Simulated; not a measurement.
# AlCo (Pm-3m): energy less the reference against strain, fitted and tested on a withheld row

System: AlCo (Pm-3m), 1 Al and 1 Co in the cell. From the study “AlCo (Pm-3m): modes against uniaxial strain along [001]”.

Method: DFT PBEsol, scalar-relativistic, plane waves, PAW; PAW set soft_1. Settings shared by all rows: cutoff 420 eV. The runs are without spin polarisation, although Co often carries a moment. The PAW files were made for PBE; the program adapts parts of them to the functional of the run, but their partial waves stay those of PBE, an approximation that was not tested in this session. Only the zone centre was solved, so an instability at another wavevector cannot show here.

Stress is positive in compression; energies are extrapolated to zero smearing, and E0 is that at rest; the edges not held and the atoms are relaxed in each cell; all runs use 16×16×16 k points and Methfessel-Paxton smearing of 0.2 eV.

Computed values, one withheld:

| strain (%) | energy less the reference (meV/atom) |
| --- | --- |
| -4 | 16.27 |
| -3 | 8.85 |
| -2 | 3.79 |
| -1 | 0.90 |
| 0 | 0.00 |
| 1 | 0.77 |
| 2 | 2.83 |
| 3 | 5.96 |
| 4 | ? |

What energy less the reference should the row at strain = 4 % hold? Fit a suitable law to the other rows.

**Law.** Counted from rest, the energy starts with the square of the strain, and a cubic term holds the first anharmonic part. In symbols, E = c2 x² + c3 x³, x in %, with energy less the reference in meV/atom.

**Fit.** Least squares on 7 rows gives c2 = 0.81752 and c3 = -0.051017.

| strain (%) | computed | fit | computed − fit |
| --- | --- | --- | --- |
| -4 | 16.27 | 16.345 | -0.075 |
| -3 | 8.85 | 8.735 | 0.115 |
| -2 | 3.79 | 3.678 | 0.112 |
| -1 | 0.90 | 0.869 | 0.031 |
| 1 | 0.77 | 0.767 | 0.003 |
| 2 | 2.83 | 2.862 | -0.032 |
| 3 | 5.96 | 5.980 | -0.020 |

The cubic term is negative, so stretching costs less than compression of the same size.

**Prediction.** At strain = 4 % the law predicts 9.815 meV/atom. The computed value is 10.00 meV/atom, 0.185 above the prediction. The row lies beyond the fitted rows, so this is an extrapolation. The miss is 2.7 times the rms residual of the fit, 0.069.

Measured cost of this study's runs, whether or not they are used above (PBEsol, AlCo, 2 atoms, cutoff 420 eV), all on 4 threads of Arm Neoverse V1, shared host:

| run | k-mesh | runs | wall time |
| --- | --- | --- | --- |
| cell relaxation | 14×14×14 | 1 | 3 s |
| cell relaxation | 16×16×16 | 9 | 3.5 to 8.7 s each |
| DFPT phonons | 16×16×16 | 9 | 8.8 to 25 s each |

[Hosts, paths, dates, database ids (printed as entryN), source tags and the programs' standing remarks are cut or masked in the printed files.]
